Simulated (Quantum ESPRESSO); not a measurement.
# ZrC (Fm-3m): phonons by level of theory, part 6 of 6

How much do the vibrations of ZrC (Fm-3m) move from one level of theory to another?

Quantum ESPRESSO 7.5; DFT LDA, scalar-relativistic, plane waves, PseudoDojo norm-conserving pseudopotentials.

So far, highest optical zone-centre mode (no LO-TO term) (cm⁻¹): step 6 (zone-centre analysis) 448; step 15 (PBE PseudoDojo norm-conserving, cell volume +4.4 %) 418; step 21 (PBE D3(BJ) GBRV ultrasoft, cell volume +1.9 %, cutoff 45 Ry) 437; step 26 (Wu-Cohen GBRV ultrasoft, cell volume +2.2 %, cutoff 45 Ry) 436; step 31 (vdW-DF-cx GBRV ultrasoft, cell volume +2.3 %, cutoff 45 Ry) 438.

The database entry behind the starting cell differs from later determinations by our own check (an axis about 0.7 % long against later determinations), so it need not match the best structure at ambient conditions.

## (34) Self-consistent run for the response, LDA, JTH PAW

Level of this step: DFT LDA, scalar-relativistic, plane waves, JTH PAW pseudopotentials (Quantum ESPRESSO).

Contents of scf.in:

```
&CONTROL
  calculation = 'scf'
  prefix      = 'x'
  outdir      = './tmp'
  pseudo_dir  = './pseudo'
  tprnfor     = .true.
  tstress     = .true.
/
&SYSTEM
  ibrav       = 2
  celldm(1)   = 8.7690741
  nat         = 2
  ntyp        = 2
  ecutwfc     = 50.0
  ecutrho     = 250.0
  occupations = 'smearing'
  smearing    = 'mv'
  degauss     = 0.02
/
&ELECTRONS
  conv_thr         = 1.0d-12
  mixing_beta      = 0.7
  electron_maxstep = 100
/
ATOMIC_SPECIES
 Zr     91.2240  Zr.upf
 C      12.0110  C.upf
ATOMIC_POSITIONS crystal
 Zr     0.500000000   0.500000000   0.500000000
 C      0.000000000   0.000000000   0.000000000
K_POINTS automatic
 16 16 16 0 0 0
```

Started as:

```console
> OMP_NUM_THREADS=1 mpirun -n 4 pw.x -nk 4 -in scf.in > scf.out
```

What it wrote:

```text
[banners, grids, parts of the stress and lines that vanish by symmetry left out]
[banner, memory and clock lines left out]
Program PWSCF v.7.5

[...]
kinetic-energy cutoff     =      50.0000  Ry
     charge density cutoff     =     250.0000  Ry
     scf convergence threshold =      1.0E-12
[...]
Exchange-correlation= SLA PW NOGX NOGC
                           (   1   4   0   0   0   0   0)
[...]
48 Sym. Ops., with inversion, found
[...]
number of k points=   145  Marzari-Vanderbilt smearing, width (Ry)=  0.0200
[...]
End of self-consistent calculation
[...]
the Fermi energy is    15.1077 ev
!    total energy              =    -317.23896699 Ry
[...]
convergence has been achieved in  23 iterations
[...]
atom    1 type  1   force =     0.00000000    0.00000000    0.00000000
     atom    2 type  2   force =     0.00000000    0.00000000   -0.00000000
     Total force =     0.000000     Total SCF correction =     0.000000
[...]
total   stress  (Ry/bohr**3)                   (kbar)     P=       -1.03
[...]
XML data file, charge density, pseudopotentials, collected wavefunctions
```

Run time: 18 s. Hardware: 4 MPI ranks of Arm Neoverse V1, shared host.

Numbers from this step:

```yaml
pressure: -0.1030 GPa
```

## (35) Linear response at Γ, LDA, JTH PAW

It starts from a fresh copy of the ground state of step 34.

Contents of ph.in:

```
phonons
&INPUTPH
  prefix       = 'x'
  outdir       = './tmp'
  fildyn       = 'g.dyn'
  tr2_ph       = 1.0d-18
  alpha_mix(1) = 0.4
  nmix_ph      = 8
/
0.000000000000 0.000000000000 0.000000000000
```

Started as:

```console
> OMP_NUM_THREADS=1 mpirun -n 4 ph.x -nk 4 -in ph.in > ph.out
```

What it wrote:

```text
[banners, grids, parts of the stress and lines that vanish by symmetry left out]
[banner, memory and clock lines left out]
Program PHONON v.7.5

[...]
Exchange-correlation= PW
                           (   1   4   0   0   0   0   0)
[...]
kinetic-energy cut-off    =      50.0000  Ry
     charge density cut-off    =     250.0000  Ry
     convergence threshold     =      1.0E-18
[...]
Exchange-correlation= PW
                           (   1   4   0   0   0   0   0)
[...]
q = (   0.0000000   0.0000000   0.0000000 )
     49 Sym.Ops. (with q -> -q+G )
     G cutoff =  486.9538  (  11191 G-vectors)     FFT grid: ( 32, 32, 32)
     G cutoff =  389.5630  (   7991 G-vectors)  smooth grid: ( 27, 27, 27)
     number of k points=   145  Marzari-Vanderbilt smearing, width (Ry)=  0.0200
[...]
Mode symmetry, O_h (m-3m)  point group:
[...]
Representation #   1 modes #   1   2   3
[...]
End of self-consistent calculation
     Convergence has been achieved
     Representation #   2 modes #   4   5   6
[...]
End of self-consistent calculation
     Convergence has been achieved
[...]
q = (    0.000000000   0.000000000   0.000000000 )
[...]
freq (    1) =       0.088258 [THz] =       2.943975 [cm-1]
     freq (    2) =       0.088258 [THz] =       2.943975 [cm-1]
     freq (    3) =       0.088258 [THz] =       2.943975 [cm-1]
     freq (    4) =      13.449742 [THz] =     448.635093 [cm-1]
     freq (    5) =      13.449742 [THz] =     448.635093 [cm-1]
     freq (    6) =      13.449742 [THz] =     448.635093 [cm-1]
[...]
Mode symmetry, O_h (m-3m)  point group:
     freq (   1-   3) =          2.9  [cm-1]   --> T_1u G_15  G_4- I
     freq (   4-   6) =        448.6  [cm-1]   --> T_1u G_15  G_4- I
```

It took 2 min on 4 MPI ranks; 8.1 min of CPU time.

Numbers from this step:

| Property | Result |
| --- | --- |
| largest acoustic frequency at the zone centre before the sum rule | 2.94 cm⁻¹ |
| highest optical zone-centre mode (no LO-TO term) | 448.6 cm⁻¹ |
| lowest optical zone-centre mode | 448.6 cm⁻¹ |

The acoustic modes at Γ come out as far as 2.9 cm⁻¹ from zero, where they should vanish, a small numerical error.

## (36) Zone-centre analysis, LDA, JTH PAW

Contents of dynmat.in:

```
&INPUT
  fildyn = 'g.dyn'
  asr    = 'simple'
  fileig = 'dynmat.eig'
/
```

Started as:

```console
> dynmat.x -in dynmat.in > dynmat.out
```

What it wrote:

```text
[banner, memory and clock lines left out]
Program DYNMAT v.7.5

     Reading Dynamical Matrix from file g.dyn
     ...Force constants read
     ...epsilon and Z* not read (not found on file)
     A direction for q was not specified:TO-LO splitting will be absent

     Polarizability (A^3 units)
     multiply by 1.000000 for Clausius-Mossotti correction
         0.000000    0.000000    0.000000
         0.000000    0.000000    0.000000
         0.000000    0.000000    0.000000

     IR activities are in (D/A)^2/amu units

# mode   [cm-1]    [THz]      IR
    1      0.00    0.0000    0.0000
    2      0.00    0.0000    0.0000
    3      0.00    0.0000    0.0000
    4    448.56   13.4475    0.0000
    5    448.56   13.4475    0.0000
    6    448.56   13.4475    0.0000
```

Run time: 0.46 s. Hardware: 1 thread.

Unit eigenvectors of the mass-weighted matrix after the sum rule; no LO-TO term. Modes at Γ, with each element's share of the kinetic energy:

```tsv
mode	frequency (cm⁻¹)	symmetry	Zr %	C %
1	0.0	acoustic	88	12
2	0.0	acoustic	88	12
3	0.0	acoustic	88	12
4	448.6	T1u	12	88
5	448.6	T1u	12	88
6	448.6	T1u	12	88
```

With LDA and JTH PAW the highest optical mode lies at 449 cm⁻¹, +0.0 % from the first level, in a cell 0.2 % smaller.

## (37) All levels side by side

Simple sum rule. Levels:

```tsv
functional	potentials	ecutwfc (Ry)	k mesh	volume (Å³/atom)	pressure (GPa)	gap (eV)	optical mode 1 (cm⁻¹)	optical mode 2 (cm⁻¹)	optical mode 3 (cm⁻¹)	mean ε∞	CPU time (s)
LDA	PseudoDojo norm-conserving	82	16x16x16	12.52	-0.05	0	448.4	448.4	448.4	–	930.8
PBEsol	PseudoDojo norm-conserving	82	16x16x16	12.74	-0.06	0	440.9	440.9	440.9	–	936.8
PBE	PseudoDojo norm-conserving	82	16x16x16	13.06	-0.06	0	417.6	417.6	417.6	–	1171
PBE+D3(BJ)	GBRV ultrasoft	45	16x16x16	12.75	-0.06	0	437.4	437.4	437.4	–	484.9
Wu-Cohen GGA	GBRV ultrasoft	45	16x16x16	12.79	-0.06	0	436.4	436.4	436.4	–	501.6
vdW-DF-cx	GBRV ultrasoft	45	16x16x16	12.81	-0.06	0	438.1	438.1	438.1	–	697.9
LDA	JTH PAW	50	16x16x16	12.49	-0.1	0	448.6	448.6	448.6	–	559.5
```

## (38) Results

- space group after relaxation: Fm-3m
- volume per atom: 12.5 Å³
- highest optical zone-centre mode (no LO-TO term): 448.4 cm⁻¹
- imaginary optical modes at the zone centre, first level (no q mesh in this session): none
- highest listed optical mode, LDA with PseudoDojo NC: 448.4 cm⁻¹
- highest listed optical mode, PBEsol with PseudoDojo NC: 440.9 cm⁻¹
- highest listed optical mode, PBE with PseudoDojo NC: 417.6 cm⁻¹
- highest listed optical mode, PBE+D3(BJ) with GBRV ultrasoft: 437.4 cm⁻¹
- highest listed optical mode, Wu-Cohen GGA with GBRV ultrasoft: 436.4 cm⁻¹
- highest listed optical mode, vdW-DF-cx with GBRV ultrasoft: 438.1 cm⁻¹
- highest listed optical mode, LDA with JTH PAW: 448.6 cm⁻¹

Counted from their means, the levels span 4.5 % in volume and 7.1 % in the highest listed mode. At the LDA level the optical modes of ZrC (Fm-3m) at the zone centre lie at 448 cm⁻¹. These are harmonic frequencies at zero temperature: anharmonic shifts and linewidths and thermal expansion are left out. In a metal the frequencies hang on the k mesh and the smearing, most of all near Kohn anomalies.

[Host names and launcher messages were left out of these logs when they were recorded.]

[Logs are printed without paths, hosts, clocks, repeated set-up lines and the standing remarks that a program may print on its own settings, such as how far it seeks lower states.]

[Hosts, paths, dates, database ids (printed as entryN), source tags and the programs' standing remarks are cut or masked in the printed files.]
